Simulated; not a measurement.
# Charge state 0 of H_F in LiF (Fm-3m), part 2 of 2

Wanted: the geometry of H_F at charge 0 in LiF (Fm-3m), and the states that it brings. We take a cell of 250 host atoms with 1 F taken out and 1 H put in.

Plane-wave PAW DFT, LDA; relaxation and single points of a defect supercell.

So far: The structure; Relaxing the atoms, LDA.

## 3. Single point on the relaxed structure

Level of this step: plane-wave PAW DFT, LDA; single point of a neutral defect supercell on the structure relaxed with LDA.

This run also reports how far each state near the gap is spread.

q0.point/input.yaml

```yaml
crystal:
  checkpoint: "../q0.relax_smeared.run"
  host: checkpoint
basis:
  ecutwfc: 420
  xc_grid: 2
hamiltonian:
  xc: lda
kpoints:
  mp_grid: { grid: [1, 1, 1] }
scf:
  occupations: { method: fermi_dirac, width: 0.01 }
  max_iter: 100
output:
  forces: true
  eigenvalues: true
  charged_corrections:
    epsilon: 2.09
    static_epsilon: 9.0
    defect_position: [0.5, 0.5, 0.5]
  eigenstates: { localisation: true }
  populations: true
  band_densities: [{ bands: [v1, v1] }, { bands: [c1, c1] }]
  write_density: true
  write_potential: true
  volumetric_format: npy
  elf: true
checkpoint:
  write: "../q0.point.run"
  compress: false
  write_wavefunctions: false
  write_every: 100000
```

On the command line:

```sh
$ dft run input.yaml --threads 4 --pin off --max-ram 18841MiB --backend cpu --events-out ev --progress --plain --runs-dir out
```

Numbers of over 12 decimals in the logs are rounded to 6 here.

The log of the run:

```text
[...]
crystal.checkpoint: the structure is that of <dir>, a `relax` run, at its step 4: its result, under lda at a charge of 0 e; 250 atoms read, 0 with a starting moment; no density is read with it (checkpoint.read); crystal.structure_sha256 for this input is
[...]
Crystal: 250 atoms, lattice volume = 1866.416 Å³
Basis set: ecut = 420 eV, 36325 PW (Γ), exchange–correlation on 192×192×192 points (8 copies of the dense FFT grid, shifted against one another)
Bands: 872, of which v1, the nominal top of the filled ones, is band 622 counted from 1 (621 counted from 0)
Symmetry: 1 space group operations
[...]
k-points: 1
[...]
SCF iter   1: F=—  HF=-124059.061515 eV  |F-HF|=—  |Δ(HF+E_count)|=         —  Δρ=2.30e-2  dr2=6.58e0  ethr=1.77e-3  ⟨swp⟩=6.0  Hψ=3611  notcnv=0  defer=66
[...]
SCF iter   7: F=-124056.418321 eV  HF=-124056.418321 eV  |F-HF|=8.12e-8  |Δ(HF+E_count)|=   6.23e-7  Δρ=2.29e-6  dr2=9.92e-8  ethr=8.04e-12  ⟨swp⟩=29.0  Hψ=10174  notcnv=0
SCF 1 converged in 7 iterations: F = -124056.418321 eV  dr2 = 9.92e-8
[...]
SCF converged after 7 iterations
Free energy (F): -124056.418321 eV
[...]
Internal energy: -124056.418321 eV  (E = F + TS)
E sigma→0 (E₀):  -124056.418321 eV
Fermi energy:    7.365055 eV
[...]
--- Forces (eV/Å), atoms counted from 1 ---
  atom   1  Li    -0.00006267    -0.00008336    -0.00004597
  atom   2  F     -0.00012907    -0.00004517     0.00039845
  [... 73 atoms left out ...]
  atom  76  F      0.00031947     0.00056496     0.00056126
  [... 39 atoms left out ...]
  atom 116  F      0.00092190     0.00018815     0.00019507
  [... 7 atoms left out ...]
  atom 124  F      0.00050313     0.00011098    -0.00001805
  [... 1 atom left out ...]
  atom 126  H      0.00062871     0.00054055     0.00021026
  atom 127  Li     0.00019441    -0.00003530    -0.00058137
  [... 7 atoms left out ...]
  atom 135  Li    -0.00002835    -0.00069275    -0.00034558
  [... 1 atom left out ...]
  atom 137  Li     0.00050212    -0.00020378    -0.00025186
  [... 37 atoms left out ...]
  atom 175  Li    -0.00057854    -0.00003134     0.00055505
  [... 1 atom left out ...]
  atom 177  Li    -0.00013258     0.00062649    -0.00037832
  [... 7 atoms left out ...]
  atom 185  Li    -0.00003470    -0.00045728     0.00054565
  [... 65 atoms left out ...]
  max |Σ_I F_I| component: 2.31e-6 eV/Å
--- Band table (eV) ---
[...]
--- Löwdin populations: 250 sites ---
  site symbol       q [e]
     0     Li      2.2261
     1      F      7.7098
  [... 73 atoms left out ...]
    75      F      7.7117
  [... 39 atoms left out ...]
   115      F      7.7117
  [... 7 atoms left out ...]
   123      F      7.7117
  [... 1 atom left out ...]
   125      H      1.5678
   126     Li      2.2474
  [... 7 atoms left out ...]
   134     Li      2.2474
  [... 1 atom left out ...]
   136     Li      2.2474
  [... 37 atoms left out ...]
   174     Li      2.2474
  [... 1 atom left out ...]
   176     Li      2.2474
  [... 7 atoms left out ...]
   184     Li      2.2474
  [... 65 atoms left out ...]
  spilling = 0.006433 (of n_electrons = 1244.000000)
--- Band densities, each state counted as filled ---
  window                                       electrons  max residual (eV)  cut levels
  bands: [v1, v1]                               2.000000             2.0e-9           0
  bands: [c1, c1]                               2.000000             3.2e-5           0
```

Wall time 90 s (4 threads of Arm Neoverse V2, shared host); peak memory 3.7 GiB; 5.9 min of CPU time.

In the SCF lines HF is the Harris–Foulkes energy and dr2 the Hartree energy of the density residual, in eV; the loop may stop once dr2 is under the threshold and the program's other checks hold. Hψ counts applications of the Hamiltonian.

From eigenstates.tsv, first k-point; energies on the run's zero. The participation number counts the atoms that a state is spread over, of 250; bands count from 0.

| spin | band | energy (eV) | occupation | participation | largest share on | share |
| --- | --- | --- | --- | --- | --- | --- |
| both | 616 | 1.220 | 2.00 | 69.2 | F238 | 0.04 |
| both | 617 | 1.220 | 2.00 | 69.2 | F54 | 0.03 |
| both | 618 | 1.310 | 2.00 | 130.7 | F8 | 0.01 |
| both | 619 | 1.310 | 2.00 | 131.3 | F2 | 0.01 |
| both | 620 | 1.310 | 2.00 | 131.1 | F100 | 0.01 |
| both | 621 | 3.685 | 2.00 | 2.4 | H126 | 0.63 |
| both | 622 | 11.045 | 0.00 | 244.7 | Li1 | 0.00 |
| both | 623 | 11.741 | 0.00 | 79.0 | H126 | 0.05 |
| both | 624 | 11.741 | 0.00 | 80.3 | H126 | 0.05 |
| both | 625 | 11.741 | 0.00 | 78.9 | H126 | 0.05 |
| both | 626 | 11.876 | 0.00 | 106.2 | F14 | 0.02 |

Under LDA at the zone centre alone, the highest filled state is spread over 2 of 250 atoms, and the lowest empty one, 7.36 eV above it, is spread over 245 of 250 atoms.

Löwdin populations of the atoms near the centre, and their excess over far atoms of the same element, which can also hold differences between inequivalent host sites (the log counts sites from 0):

| atom | distance from the centre (Å) | electrons | excess |
| --- | --- | --- | --- |
| H126 | 0.00 | 1.568 | - |
| Li135 | 1.96 | 2.247 | 0.021 |
| Li175 | 1.96 | 2.247 | 0.021 |
| Li127 | 1.96 | 2.247 | 0.021 |
| Li185 | 1.96 | 2.247 | 0.021 |
| Li137 | 1.97 | 2.247 | 0.021 |
| Li177 | 1.97 | 2.247 | 0.021 |
| F124 | 2.76 | 7.712 | 0.002 |

Smooth density of the highest filled band in the ac plane at fractional y = 0.500, through the centre, with atoms of F and H within 0.45 Å of it.

Ten steps, logarithmic in the rise over the least value, from '0' (0.0 Å⁻³) to '9' (1.2 Å⁻³), each cell a mean:
```
000000000000000000000000000000000000000
000000000000000000000000000000000000000
000000000000000000000000000000000000000
000000000000000000000000000000000000000
000000000000000000000000000000000000000
000000000010000000010000000000000000000
000000000023100000132000000000000000000
000000000001430000143000000000000000000
000000000000010011001000000000000000000
000000000000000233332100000000000000000
000000000000001346665320000000000000000
000000000123420246898642013331000000000
000000000012220024689753101211000000000
000000000000000001345553200000000000000
000000000000000000012222100000000000000
000000000000000000121000012100000000000
000000000000000000143000013320000000000
000000000000000000022000000131000000000
000000000000000000000000000000000000000
000000000000000000000000000000000000000
000000000000000000000000000000000000000
000000000000000000000000000000000000000
000000000000000000000000000000000000000
000000000000000000000000000000000000000
```
Columns run along a (13.8 Å), rows up along c (13.8 Å). Atoms in or near the plane, at fractional coordinates: F at (0.10, 0.10), F at (0.10, 0.30), F at (0.10, 0.50), F at (0.10, 0.70), F at (0.10, 0.90), F at (0.30, 0.10), F at (0.30, 0.30), F at (0.30, 0.50), F at (0.30, 0.70), F at (0.30, 0.90), F at (0.50, 0.10), F at (0.50, 0.30), H at (0.50, 0.50), F at (0.50, 0.70) and more.

Smooth density of the lowest empty band in the ac plane at fractional y = 0.500, through the centre, with atoms of F and H within 0.45 Å of it.

Ten steps, logarithmic in the rise over the least value, from '0' (0.00 × 1e-2 Å⁻³) to '9' (1.01 × 1e-2 Å⁻³), each cell a mean:
```
533345655333456553334555433455654334555
525873454168735542686355437854553487445
544896245458962553598535537993455389834
555343245543432455434235554442356544424
555554444444445554444455555555555555555
532335554133355542333455423345654234556
526984454179724442697345337963553488545
554796245447621332267424535884355379834
565432245543210122101134554332455543324
555555555444421000000134444455555555555
532434554133221002331012212334553243455
526984344179611003576300105883443389735
553686244437730100356420011684244358733
555433345544323321012210023322345543334
554555555444555442100000112445554445555
523544554245345541221122101234553254455
535996355369953542687234315883454389735
554576245536751454377424543784245447734
555544455655434555433235555432345554445
544455655444555554344555444455544344555
524763555157545542564455326634553366355
545997355369963553698435437983454389834
554365245544642555356335553563355535623
555554455555545555554445555544555555445
```
Columns run along a (13.8 Å), rows up along c (13.8 Å). Atoms in or near the plane, at fractional coordinates: F at (0.10, 0.10), F at (0.10, 0.30), F at (0.10, 0.50), F at (0.10, 0.70), F at (0.10, 0.90), F at (0.30, 0.10), F at (0.30, 0.30), F at (0.30, 0.50), F at (0.30, 0.70), F at (0.30, 0.90), F at (0.50, 0.10), F at (0.50, 0.30), H at (0.50, 0.50), F at (0.50, 0.70) and more.

Valence density in the ac plane at fractional y = 0.500, through the centre, with atoms of F and H within 0.45 Å of it. It is the smooth field of the valence electrons, not physical close to the nuclei.

Ten steps, logarithmic in the rise over the least value, from '0' (0 e/Å³) to '9' (11 e/Å³), each cell a mean:
```
123320001233200013331000133310002332100
147885201478741025887310258863003688620
025898410269974113799730148996201489852
001466420024653100256531003565200135642
000011100000111000001110000111100001110
134531001344310013542000245420002454100
137986201479852025898410258973103699730
015898510258974103699731037996301479852
001345310013553100135431002454200024542
011100000111000000000000011000000110000
135642001355410001221000246530002565200
037996301479962002354200258984103699741
014798520148874100234310026886300368852
000234310002342100011110001343200013431
012110000121000011210000112100001211000
136763001467520024674200257641003576310
037997411379973014899620158985202699841
003687520147874101478631025786300268752
000123210001232100013320000233100012321
022210001232100012321000122200001221000
136874101478630025786300257752003687510
026997410379973014799630158995202599851
002576420035764101367631014675300147752
000012110000121000011210000122100001221
```
Columns run along a (13.8 Å), rows up along c (13.8 Å). Atoms in or near the plane, at fractional coordinates: F at (0.10, 0.10), F at (0.10, 0.30), F at (0.10, 0.50), F at (0.10, 0.70), F at (0.10, 0.90), F at (0.30, 0.10), F at (0.30, 0.30), F at (0.30, 0.50), F at (0.30, 0.70), F at (0.30, 0.90), F at (0.50, 0.10), F at (0.50, 0.30), H at (0.50, 0.50), F at (0.50, 0.70) and more.

From the caveats of place-levels on the LDA run of this state at the zone centre alone, each cut to its opening words:

- charge 0: its only k-point is the zone centre, where a defect's energies can be off by tenths of an eV or more

## 4. Outcome

| Item | Value |
| --- | --- |
| charge | 0 |
| total moment | none, the run has no spin polarisation |
| energy gained in the first finished relaxation of this state as set up | 1.80 eV, from the randomly displaced start |
| largest displacement from the ideal sites | 0.01 Å |
| neighbours of H126 | Li 1.96, Li 1.96, Li 1.96, Li 1.96, Li 1.96, Li 1.96 Å |
| move of H126 off its site | 0.00 Å |
| highest filled state at the first k-point | spread over 2 of 250 atoms |
| lowest empty state at the first k-point | 7.36 eV above it, spread over 245 of 250 atoms |

In words: At charge 0 the cell relaxes by 1.80 eV from its start (a figure that depends in part on that start) in its first finished relaxation; after the last one (LDA) atoms stand up to 0.01 Å from the ideal sites; at the first k-point the highest filled state is spread over 2 of 250 atoms and the lowest empty one lies 7.36 eV above it. place-levels (LDA) holds charge 0 at 0 μB. The energy fell by 1.796 eV from the randomly displaced start; against the sites as typed, Li175 ends farthest off, by 0.01 Å, once the mean shift is taken out. What this leaves open: LDA makes the gap too small and tends to spread out bound carriers.

[Logs are printed without paths, hosts, clocks, repeated set-up lines and the standing remarks that a program may print on its own settings, such as how far it seeks lower states.]

[Hosts, paths, dates, database ids (printed as entryN), source tags and the programs' standing remarks are cut or masked in the printed files.]

[A defect's name tells the site on which it was built; relaxed atoms can leave that site.]

[For some hosts the program warned that the k-mesh of the response run may be too coarse for force constants and the static dielectric constant; such warnings are not shown here.]
